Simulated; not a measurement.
**GaN: band edges, effective masses and transport**

How do electrons and holes move in GaN? Find the band edges, their curvature and the transport coefficients against doping.

Method: DFT LDA, scalar-relativistic, plane waves, PAW; PAW set soft_1.

## (1) Starting point

It takes space group F-43m (No. 216, cubic). Conventional cell: a = 4.507 Å, b = 4.507 Å, c = 4.507 Å, α = 90.00°, β = 90.00°, γ = 90.00°. Nearest to Ga lie 4 N at 1.95 Å. Nearest to N lie 4 Ga at 1.95 Å. Farther neighbours and most contacts between anions are not listed.

## (2) A first look on a coarse mesh

A cheap first run: it tells metal from semiconductor and sets the mesh and the occupations of what follows.

input.yaml reads:

```yaml
crystal:
  lattice:
    - [0.0, 2.253501, 2.253501]
    - [2.253501, 0.0, 2.253501]
    - [2.253501, 2.253501, 0.0]
  atoms:
    - { symbol: Ga, position: [0.0, 0.0, 0.0] }
    - { symbol: "N", position: [0.25, 0.25, 0.25] }
kpoints:
  mp_grid: { grid: [8, 8, 8] }
hamiltonian:
  xc: lda
  pseudopotentials: { kind: paw, paw: { folder: soft_1 }, xc_functional: pbe }
scf:
  occupations: { method: gaussian, width: 0.1 }
output:
  forces: true
  stress: true
  eigenvalues: true
```

The run is started by

```sh
$ dft run input.yaml --threads 4 --pin off --max-ram 10240MiB --backend cpu --events-out ev --progress --plain --runs-dir out
```

Numbers of over 12 decimals in the logs are rounded to 6 here.

Output:

```text
Engine: dft, aarch64-unknown-linux-gnu
Pseudopotentials: kind: paw
Pseudopotential: Ga, paw, valence charge 13, recommended cutoff 420 eV (normal), soft_1/Ga.paw
Pseudopotential: N, paw, valence charge 5, recommended cutoff 420 eV (normal), soft_1/N.paw
Functional definition: SPW92
  exchange = slater_x
  correlation = pw_c
Crystal: 2 atoms, lattice volume = 22.888 Å³
Basis set: ecut = 420 eV, 459 PW (Γ)
Bands: 13, of which v1, the nominal top of the filled ones, is band 9 counted from 1 (8 counted from 0)
Symmetry: 24 space group operations
Space group: F-43m (ITA 216), of the structure as read, at distance tolerance 2.8e-5 Å
k-points: 29 of 512 (time reversal used)
Non-local potential: Ga, projectors of the file, l = 0: 2, l = 1: 2, l = 2: 3, l = 3: 1
Non-local potential: N, projectors of the file, l = 0: 2, l = 1: 2, l = 2: 1
PAW form: soft (Blöchl's): semilocal exchange-correlation on the pseudo side does not see the compensation charge
PAW frozen core: Ga, regenerated for the run's functional, and the local potential with it (the file was generated under x = pbe(κ = 0.804, μ = 0.219515), c = pbe(β = 0.066725))
PAW frozen core: N, regenerated for the run's functional, and the local potential with it (the file was generated under x = pbe(κ = 0.804, μ = 0.219515), c = pbe(β = 0.066725))
PAW one-centre angular grid: Ga, 590 points (default); XC on 64 Gauss nodes
PAW one-centre angular grid: N, 110 points (default); XC on 64 Gauss nodes
Initial density: superposition of atomic densities (chi_scale 0.1, normalization cell, long waves kept (reshape's long-wave potential 0.00 eV rms))
Initial wavefunctions: pseudopotential atomic-orbital guess
Functional: x = slater, c = lda
SCF iter   1: F=—  HF=-4082.668633 eV  |F-HF|=—  |Δ(HF+E_count)|=         —  Δρ=1.02e-1  dr2=2.07e0  ethr=3.10e-3  ⟨swp⟩=4.1  Hψ=1861  notcnv=0
preconditioner: auto → none  [insulator: Δε(μ)=2.583 eV  Ē_g=19.055 eV  σ=0.100 eV  W_gap=1.00  n_scr=8 (ndim 8)  ℏωp=32.9 eV  f_vac=0.000  D(μ)=0.00/eV (n_scr^D=0)  ε∞_Penn≈4.0]
SCF iter   2: F=—  HF=-4082.150420 eV  |F-HF|=—  |Δ(HF+E_count)|=   5.18e-1  Δρ=3.89e-2  dr2=2.87e-1  ethr=3.10e-3  ⟨swp⟩=2.6  Hψ=873  notcnv=0
SCF iter   3: F=—  HF=-4082.078671 eV  |F-HF|=—  |Δ(HF+E_count)|=   7.17e-2  Δρ=1.13e-2  dr2=1.18e-2  ethr=1.60e-3  ⟨swp⟩=2.9  Hψ=712  notcnv=0
SCF iter   4: F=—  HF=-4082.071161 eV  |F-HF|=—  |Δ(HF+E_count)|=   7.51e-3  Δρ=1.79e-3  dr2=3.04e-4  ethr=6.58e-5  ⟨swp⟩=2.0  Hψ=798  notcnv=0
SCF iter   5: F=—  HF=-4082.070999 eV  |F-HF|=—  |Δ(HF+E_count)|=   1.61e-4  Δρ=2.83e-4  dr2=6.57e-6  ethr=1.69e-6  ⟨swp⟩=2.0  Hψ=635  notcnv=0
SCF iter   6: F=—  HF=-4082.071002 eV  |F-HF|=—  |Δ(HF+E_count)|=   2.39e-6  Δρ=1.66e-5  dr2=3.19e-8  ethr=5.56e-10  ⟨swp⟩=4.0  Hψ=2074  notcnv=0
SCF iter   7: F=-4082.071002 eV  HF=-4082.071002 eV  |F-HF|=3.64e-12  |Δ(HF+E_count)|=   4.42e-9  Δρ=1.06e-6  dr2=1.05e-10  ethr=1.77e-10  ⟨swp⟩=1.6  Hψ=1304  notcnv=0
SCF 1 converged in 7 iterations: F = -4082.071002 eV  dr2 = 1.05e-10
  greatest PAW one-centre occupation: 0.996 electrons in one spin orbital (limit 2), on the Ga atom at site 0 (counted from 0), in its partial waves of l = 2
SCF converged after 7 iterations
Free energy (F): -4082.071002 eV
Harris-Foulkes:  -4082.071002 eV  (|F-HF|=3.64e-12)
Internal energy: -4082.071002 eV  (E = F + TS)
E sigma→0 (E₀):  -4082.071002 eV
Fermi energy:    10.139793 eV
--- Per-component energies (eV) ---
  E_band       = -13.277297
  E_kinetic    = 240.319894
  E_local      = -1417.505221  (includes V_loc(G=0)·N_el)
  E_nonlocal   = -51.953985
  E_hartree    = 893.131422
  E_xc         = -121.311580
  E_vxc        = -130.752928  (∫ρ·V_xc dr)
  E_paw        = -2039.126135  (= ΣΔE_a)
  E_vpaw       = -439.648459  (= ΣTr[D̂ρ^β])
  E_aug_tail   = 0.000756  (compensation charges beyond the density's cutoff)
  E_ewald      = -1587.434678
  E_core_change = 1.808525  (= ΣΔE_core)
  E_smearing   = -0.000000  (= −TS)
  E_closure    = -0.000000  (closes the sum)
  Σ components = -4082.071002   (vs F -4082.071002, Δ=0.00e0)
--- Forces (eV/Å), atoms counted from 1 ---
  atom   1  Ga    -0.00000000     0.00000000     0.00000000
  atom   2  N     -0.00000000     0.00000000     0.00000000
  max |Σ_I F_I| component: 3.05e-16 eV/Å
--- Stress (GPa, compression-positive) ---
       -6.506783       0.000000      -0.000000
       -0.000000      -6.506783       0.000000
       -0.000000       0.000000      -6.506783
  P = ⅓ Tr σ = -6.5068 GPa (-65.068 kbar)
--- Band table (eV; the first three rows and the last of 29) ---
  k-point 0: bands = [... 5 lower, -3.9989, 9.2687, 9.2687, 9.2687, 11.0046, 19.3935, 19.3935, 19.3935]
  k-point 1: bands = [... 5 lower, -4.0006, 7.7470, 9.1047, 9.1047, 12.1294, 18.6821, 19.6319, 19.6319]
  k-point 2: bands = [... 5 lower, -3.9138, 5.4015, 8.7413, 8.7413, 13.2791, 17.8813, 19.8602, 19.8602]
  k-point 28: bands = [... 5 lower, -1.8289, 3.4907, 5.5310, 5.5819, 15.3895, 17.4966, 19.4212, 20.1804]
```

The job ended after 1.1 s (4 threads of Arm Neoverse V1, shared host; peak memory 0.26 GiB; 2 s of CPU time).

This step gave:

| Item | Value |
| --- | --- |
| free energy | -4082.0710 eV |
| pressure | -6.507 GPa |
| energy per atom | -2041.0355 eV |
| volume per atom | 11.44 Å³/atom |
| VBM k | 0, 0, 0 |
| CBM k | 0, 0, 0 |
| gap on the ground-state mesh | 1.736 eV |
| direct gap on the ground-state mesh | 1.736 eV |

The cell starts stretched (-6.5 GPa), and the mesh shows a gap of 1.74 eV.

## (3) Relaxation

Gaps and masses hang on the geometry, which is therefore relaxed at this level first.

input.yaml, the sections that differ from step 2:

```yaml
kpoints:
  mp_grid: { grid: [10, 10, 10] }
scf:
  occupations: { method: gaussian, width: 0.02 }
relax:
  adjacent_minimum: "off"
  f_tol: 0.005
  max_steps: 80
  cell: { stress_tol: 0.05 }
# crystal, hamiltonian, output: as in step 2
```

Output:

```text
[...]
Crystal: 2 atoms, lattice volume = 22.888 Å³
Basis set: ecut = 420 eV, 459 PW (Γ)
Bands: 13, of which v1, the nominal top of the filled ones, is band 9 counted from 1 (8 counted from 0)
Symmetry: 24 space group operations
[...]
k-points: 47 of 1000 (time reversal used)
[...]
SCF iter   1: F=—  HF=-4082.668753 eV  |F-HF|=—  |Δ(HF+E_count)|=         —  Δρ=1.02e-1  dr2=2.07e0  ethr=3.10e-3  ⟨swp⟩=4.9  Hψ=3143  notcnv=0
[...]
SCF iter   7: F=-4082.071386 eV  HF=-4082.071386 eV  |F-HF|=9.09e-13  |Δ(HF+E_count)|=   4.66e-9  Δρ=1.07e-6  dr2=1.08e-10  ethr=1.84e-10  ⟨swp⟩=1.6  Hψ=2020  notcnv=0
SCF 1 converged in 7 iterations: F = -4082.071386 eV  dr2 = 1.08e-10
[...]
relax step   1: F+E_penalty+E_count = -4082.07138626 eV  Δ(F+E_penalty+E_count) = +0.000e0 eV  max|allowed force component| = 4.626e-17 eV/Å  Δτ_max = 0.0000 Å  P = -6.500 GPa  Ω = 22.888 Å³  (7 SCF iters, dr2 threshold 1.00e-7 eV, accepted)
Crystal: 2 atoms, lattice volume = 22.421 Å³
Basis set: ecut = 420 eV, 411 PW (Γ)
[...]
iter 1 solved again at ethr=2.24e-5 eV; its pass at ethr=3.10e-3 eV (dr2=4.03e-3 eV) is discarded
[...]
SCF iter   6: F=-4082.085965 eV  HF=-4082.085965 eV  |F-HF|=1.14e-11  |Δ(HF+E_count)|=   6.48e-9  Δρ=8.26e-7  dr2=8.17e-11  ethr=5.01e-11  ⟨swp⟩=1.0  Hψ=1937  notcnv=0
SCF 2 converged in 6 iterations: F = -4082.085965 eV  dr2 = 8.17e-11
relax step   2: F+E_penalty+E_count = -4082.08596502 eV  Δ(F+E_penalty+E_count) = -1.458e-2 eV  max|allowed force component| = 1.793e-17 eV/Å  Δτ_max = 0.0000 Å  P = -2.697 GPa  Ω = 22.421 Å³  energy of the carried Pulay correction = +1.081e-3 eV  (6 SCF iters, dr2 threshold 2.00e-7 eV, accepted)
Crystal: 2 atoms, lattice volume = 22.102 Å³
[...]
SCF iter   6: F=-4082.089283 eV  HF=-4082.089283 eV  |F-HF|=1.09e-10  |Δ(HF+E_count)|=   1.98e-9  Δρ=8.39e-7  dr2=1.03e-10  ethr=1.77e-11  ⟨swp⟩=1.3  Hψ=1863  notcnv=0
SCF 3 converged in 6 iterations: F = -4082.089283 eV  dr2 = 1.03e-10
relax step   3: F+E_penalty+E_count = -4082.08928301 eV  Δ(F+E_penalty+E_count) = -3.318e-3 eV  max|allowed force component| = 1.677e-17 eV/Å  Δτ_max = 0.0000 Å  P = +0.160 GPa  Ω = 22.102 Å³  energy of the carried Pulay correction = +1.833e-3 eV  (6 SCF iters, dr2 threshold 2.00e-7 eV, accepted)
[...]
relax step   4: F+E_penalty+E_count = -4082.08924968 eV  Δ(F+E_penalty+E_count) = +3.333e-5 eV  max|allowed force component| = 1.735e-17 eV/Å  Δτ_max = 0.0000 Å  P = -0.004 GPa  Ω = 22.119 Å³  energy of the carried Pulay correction = +1.791e-3 eV  (6 SCF iters, dr2 threshold 6.44e-8 eV, accepted)
[...]
relax step   5: F+E_penalty+E_count = -4082.08780460 eV  Δ(F+E_penalty+E_count) = +1.445e-3 eV  max|allowed force component| = 1.908e-17 eV/Å  Δτ_max = 0.0000 Å  P = -0.107 GPa  Ω = 22.119 Å³  stress off target by 1.07e-1 GPa  SCF on the basis re-selected at this cell (its energy is not comparable with the rows above)  (6 SCF iters)
[...]
relax step   6: F+E_penalty+E_count = -4082.08783562 eV  Δ(F+E_penalty+E_count) = -3.101e-5 eV  max|allowed force component| = 2.949e-17 eV/Å  Δτ_max = 0.0000 Å  P = -0.001 GPa  Ω = 22.108 Å³  energy of the carried Pulay correction = +2.715e-5 eV  (6 SCF iters, dr2 threshold 2.85e-8 eV, accepted)
[...]
SCF iter   8: F=-4082.087778 eV  HF=-4082.087778 eV  |F-HF|=0.00e0  |Δ(HF+E_count)|=  9.09e-13  Δρ=2.07e-11  dr2=4.05e-20  ethr=1.00e-12  ⟨swp⟩=1.2  Hψ=1455  notcnv=0
SCF 7 converged in 8 iterations: F = -4082.087778 eV  dr2 = 4.05e-20
relax step   7: F+E_penalty+E_count = -4082.08777815 eV  Δ(F+E_penalty+E_count) = +5.747e-5 eV  max|allowed force component| = 2.255e-17 eV/Å  Δτ_max = 0.0000 Å  P = -0.001 GPa  Ω = 22.108 Å³  stress off target by 1.38e-3 GPa  SCF on the basis re-selected at this cell (its energy is not comparable with the rows above)  (8 SCF iters)
[...]
SCF converged after 8 iterations
Free energy (F): -4082.087778 eV
[...]
Internal energy: -4082.087778 eV  (E = F + TS)
E sigma→0 (E₀):  -4082.087778 eV
Fermi energy:    10.786263 eV
[...]
--- Stress (GPa, compression-positive) ---
       -0.001385      -0.000000      -0.000000
       -0.000000      -0.001385       0.000000
       -0.000000       0.000000      -0.001385
  P = ⅓ Tr σ = -0.0014 GPa (-0.014 kbar)
--- Band table (eV; the first three rows and the last of 47) ---
  k-point 0: bands = [... 5 lower, -3.4683, 9.8055, 9.8055, 9.8055, 11.7668, 20.1474, 20.1474, 20.1474]
  k-point 1: bands = [... 5 lower, -3.4698, 8.7244, 9.6920, 9.6920, 12.5799, 19.6436, 20.3182, 20.3182]
  k-point 2: bands = [... 5 lower, -3.4687, 6.8628, 9.4143, 9.4143, 13.6387, 18.8623, 20.5904, 20.5904]
  k-point 46: bands = [... 5 lower, -1.3030, 3.8369, 6.0209, 6.0263, 15.6019, 18.1657, 20.6834, 20.9635]
--- Relaxed structure (5 steps of the walk, 5 accepted, 2 SCFs on fresh bases) ---
  F+E_penalty+E_count = -4082.08777815 eV   max|allowed force component| = 2.255e-17 eV/Å   (the final SCF, on the basis selected at the relaxed cell)
  cell:  # Å, volume = 22.1077 Å³
    - [0, 2.227603, 2.227603]
    - [2.227603, 0, 2.227603]
    - [2.227603, 2.227603, 0]
  atoms:
    - { symbol: Ga, position: [0, 0, 0] }
    - { symbol: N, position: [0.25, 0.25, 0.25] }
```

The job ended after 3.9 s (4 threads; peak memory 0.3 GiB; 14 s of CPU time).

Relaxation path:

| step | energy less that of the first step (eV) | largest force component (eV/Å) | pressure (GPa) | volume (Å³) |
| --- | --- | --- | --- | --- |
| 1 | 0.0000 | 0.0000 | -6.50 | 22.89 |
| 2 | -0.0146 | 0.0000 | -2.70 | 22.42 |
| 3 | -0.0179 | 0.0000 | 0.16 | 22.10 |
| 4 | -0.0179 | 0.0000 | 0.00 | 22.12 |
| 5* | -0.0164 | 0.0000 | -0.11 | 22.12 |
| 6 | -0.0165 | 0.0000 | 0.00 | 22.11 |
| 7* | -0.0164 | 0.0000 | 0.00 | 22.11 |

Relaxation steps marked * repeat the geometry before them on a plane-wave basis chosen anew for their cell, so energy and pressure can jump there.

The run keeps the 24 symmetry operations that it works with, so distortions that break them were not tested.

| conventional cell, symmetrised | before | after | change |
| --- | --- | --- | --- |
| a (Å) | 4.507 | 4.455 | -1.1 % |
| b (Å) | 4.507 | 4.455 | -1.1 % |
| c (Å) | 4.507 | 4.455 | -1.1 % |
| volume (Å³/atom) | 11.44 | 11.05 | -3.4 % |

Final coordinates:

```
Ga N
1.0
     0.00000    2.22760    2.22760
     2.22760    0.00000    2.22760
     2.22760    2.22760    0.00000
Ga N
1 1
Direct
  0.00000 0.00000 0.00000
  0.25000 0.25000 0.25000
```

This step gave:

```yaml
free_energy: -4082.0878 eV
pressure: -0.001385 GPa
energy_per_atom: -2041.0439 eV
volume_per_atom: 11.05 Å³/atom
gap_on_the_ground_state_mesh: 1.961 eV
direct_gap_on_the_ground_state_mesh: 1.961 eV
```

The relaxation ends with a pressure of 0.00 GPa.

## (4) Tight relaxation

The runs that follow take small differences, which need a base closer to rest than an ordinary relaxation gives.

input.yaml, the sections that differ from step 3:

```yaml
crystal:
  lattice:
    - [0.0, 2.2276025141, 2.2276025141]
    - [2.2276025141, 0.0, 2.2276025141]
    - [2.2276025141, 2.2276025141, 0.0]
  atoms:
    - { symbol: Ga, position: [0.0, 0.0, 0.0] }
    - { symbol: "N", position: [0.25, 0.25, 0.25] }
scf:
  occupations: { method: fixed }
relax:
  adjacent_minimum: "off"
  f_tol: 0.001
  max_steps: 60
  cell: { stress_tol: 0.01 }
# kpoints, hamiltonian, output: as in step 3
```

Output:

```text
[...]
Crystal: 2 atoms, lattice volume = 22.108 Å³
Basis set: ecut = 420 eV, 411 PW (Γ)
Bands: 13, of which v1, the nominal top of the filled ones, is band 9 counted from 1 (8 counted from 0)
Symmetry: 24 space group operations
[...]
k-points: 47 of 1000 (time reversal used)
[...]
k-point 46: bands = [... 5 lower, -1.3030, 3.8369, 6.0209, 6.0263, 15.6019, 18.1657, 20.6834, 20.9635]
--- Relaxed structure (1 steps of the walk, 1 accepted, 1 SCFs on fresh bases) ---
[...]
cell:  # Å, volume = 22.1077 Å³
    - [0.0, 2.2276025141, 2.2276025141]
    - [2.2276025141, 0.0, 2.2276025141]
    - [2.2276025141, 2.2276025141, 0.0]
  atoms:
    - { symbol: Ga, position: [0.0, 0.0, 0.0] }
    - { symbol: N, position: [0.250000, 0.250000, 0.250000] }
[key lines of the parts left out:]
SCF converged after 5 iterations
Free energy (F): -4082.087778 eV
Fermi energy:    9.805545 eV
P = ⅓ Tr σ = -0.0014 GPa (-0.014 kbar)
```

The job ended after 1.2 s (4 threads; peak memory 0.29 GiB).

Little changed from the start: no atom moved by 0.005 Å and no cell edge by 0.1 %.

Numbers from this step:

| Property | Result |
| --- | --- |
| pressure | -0.001382 GPa |

## (5) Bands over the whole zone

A mesh of 20×20×20 points at fixed density shows where the extrema lie and feeds the interpolation.

input.yaml, the sections that differ from step 4:

```yaml
kpoints:
  mp_grid: { grid: [10, 10, 10] }
  band_path:
    path:
      - [[0.0, 0.0, 0.0], [-0.5, -0.5, 0.0], [-0.375, -0.375, 0.25]]
      - [[-0.375, 0.0, 0.375], [0.0, 0.0, 0.0], [0.0, 0.0, 0.5], [-0.5, -0.25, 0.25], [-0.5, -0.5, 0.0]]
    npoints: 8
scf:
  occupations: { method: gaussian, width: 0.01 }
  n_extra_bands: 8
output:
  eigenvalues: true
  boltztrap: { nscf_kmesh: [20, 20, 20] }
checkpoint:
  read: start.run
  write: ck
  compress: false
  write_wavefunctions: false
  write_every: 100000
# crystal, hamiltonian: as in step 4
# relax: removed
```

Output:

```text
[...]
Crystal: 2 atoms, lattice volume = 22.108 Å³
Basis set: ecut = 420 eV, 411 PW (Γ)
Bands: 17, of which v1, the nominal top of the filled ones, is band 9 counted from 1 (8 counted from 0)
Symmetry: 24 space group operations
[...]
k-points: 47 of 1000 (time reversal used)
[...]
SCF iter   1: F=—  HF=-4082.087778 eV  |F-HF|=—  |Δ(HF+E_count)|=         —  Δρ=2.05e-7  dr2=2.65e-12  ethr=5.53e-8  ⟨swp⟩=3.1  Hψ=6055  notcnv=0
eigensolver tolerance schedule: the retry pair's looser diagonalisation over-reported the residual by 3748525.89 of it (diagonalisation noise at an unbounded share of the residual, at the tolerance the schedule requests for it); recorded, not acted on — ethr = c·dr2/N_el stays at c = 1.0e-1
[...]
SCF iter   6: F=-4082.087778 eV  HF=-4082.087778 eV  |F-HF|=9.09e-13  |Δ(HF+E_count)|=  4.55e-13  Δρ=7.17e-10  dr2=3.11e-17  ethr=1.00e-12  ⟨swp⟩=1.0  Hψ=1786  notcnv=0
SCF 1 converged in 6 iterations: F = -4082.087778 eV  dr2 = 3.11e-17
[...]
NSCF: frozen V_eff on 50 k-points
[...]
SCF converged after 6 iterations
Free energy (F): -4082.087778 eV
[...]
Internal energy: -4082.087778 eV  (E = F + TS)
E sigma→0 (E₀):  -4082.087778 eV
Fermi energy:    10.786179 eV
[...]
--- Band table (eV; the first three rows and the last of 47) ---
  k-point 0: bands = [... 5 lower, -3.4683, 9.8055, 9.8055, 9.8055, 11.7668, 20.1474, 20.1474, 20.1474, ... 4 higher]
  k-point 1: bands = [... 5 lower, -3.4698, 8.7244, 9.6920, 9.6920, 12.5799, 19.6436, 20.3182, 20.3182, ... 4 higher]
  k-point 2: bands = [... 5 lower, -3.4687, 6.8628, 9.4143, 9.4143, 13.6387, 18.8623, 20.5904, 20.5904, ... 4 higher]
  k-point 46: bands = [... 5 lower, -1.3030, 3.8369, 6.0209, 6.0263, 15.6019, 18.1657, 20.6834, 20.9635, ... 4 higher]
```

Wall time 2.4 s (4 threads); peak memory 0.29 GiB; 8.7 s of CPU time.

The electronic bands at the labelled points (eV, zero at the Fermi level of the run; v1 is the highest filled band, c1 the lowest empty one):

| point | v3 | v2 | v1 | c1 | c2 |
| --- | --- | --- | --- | --- | --- |
| Γ | -0.98 | -0.98 | -0.98 | 0.98 | 9.36 |
| halfway | -4.41 | -2.55 | -2.55 | 3.66 | 6.47 |
| X | -7.33 | -3.84 | -3.84 | 2.29 | 5.70 |
| halfway | -7.24 | -4.52 | -3.69 | 2.89 | 6.18 |
| U | -7.07 | -5.47 | -3.28 | 3.96 | 7.01 |
| jump to K | -7.07 | -5.47 | -3.28 | 3.96 | 7.01 |
| halfway | -5.25 | -3.22 | -1.55 | 4.41 | 7.57 |
| Γ | -0.98 | -0.98 | -0.98 | 0.98 | 9.36 |
| halfway | -4.91 | -1.53 | -1.53 | 3.25 | 7.83 |
| L | -8.33 | -2.00 | -2.00 | 3.79 | 7.79 |
| halfway | -7.67 | -4.12 | -2.85 | 5.79 | 6.00 |
| W | -6.89 | -4.87 | -4.84 | 5.21 | 7.60 |
| halfway | -7.15 | -4.38 | -4.34 | 3.55 | 6.58 |
| X | -7.33 | -3.84 | -3.84 | 2.29 | 5.70 |

The electronic bands as a text plot (rows in eV, shown from -8.3 to 5.7 only):

```
    5.4 |            +        ++                     + ++++
    4.8 |                  +                               ++
    4.2 |                 +     +                 +++
    3.7 |     ++++       +       ++          +++++           +
    3.1 |    +    +    ++                   +                 +
    2.5 |  ++      ++++            ++      +                   ++
    1.9 |                                ++
    1.3 | +                          +  +
    0.7 |+                            ++
    0.1 |
   -0.4 |
   -1.0 |**                      **********
   -1.6 | ***                   *  ***  *  *****
   -2.2 |  ***              **** **             ******
   -2.8 |     **           *       **    **         * *
   -3.4 |    *  ***     ***     *                    * *
   -3.9 |          *****      ** **        *          * *     ***
   -4.5 |     **       **                              * * ***
   -5.1 |       **       *  **  *           *           ****
   -5.7 |                 **
   -6.3 |         *           **             **
   -6.9 |          **    *****                          ******
   -7.5 |            ****                      *      **      ***
   -8.0 |                                       ******
         Γ           X  U|K            Γ         L        W     X
```

The path shows a direct gap of 1.96 eV (valence top at Γ, conduction bottom at Γ).

[end of part 1 of 2]

[Launcher and loader lines and one remark on files are left out of these logs.]

[Logs are printed without paths, hosts, clocks, repeated set-up lines and the standing remarks that a program may print on its own settings, such as how far it seeks lower states.]

[Hosts, paths, dates, database ids (printed as entryN), source tags and the programs' standing remarks are cut or masked in the printed files.]
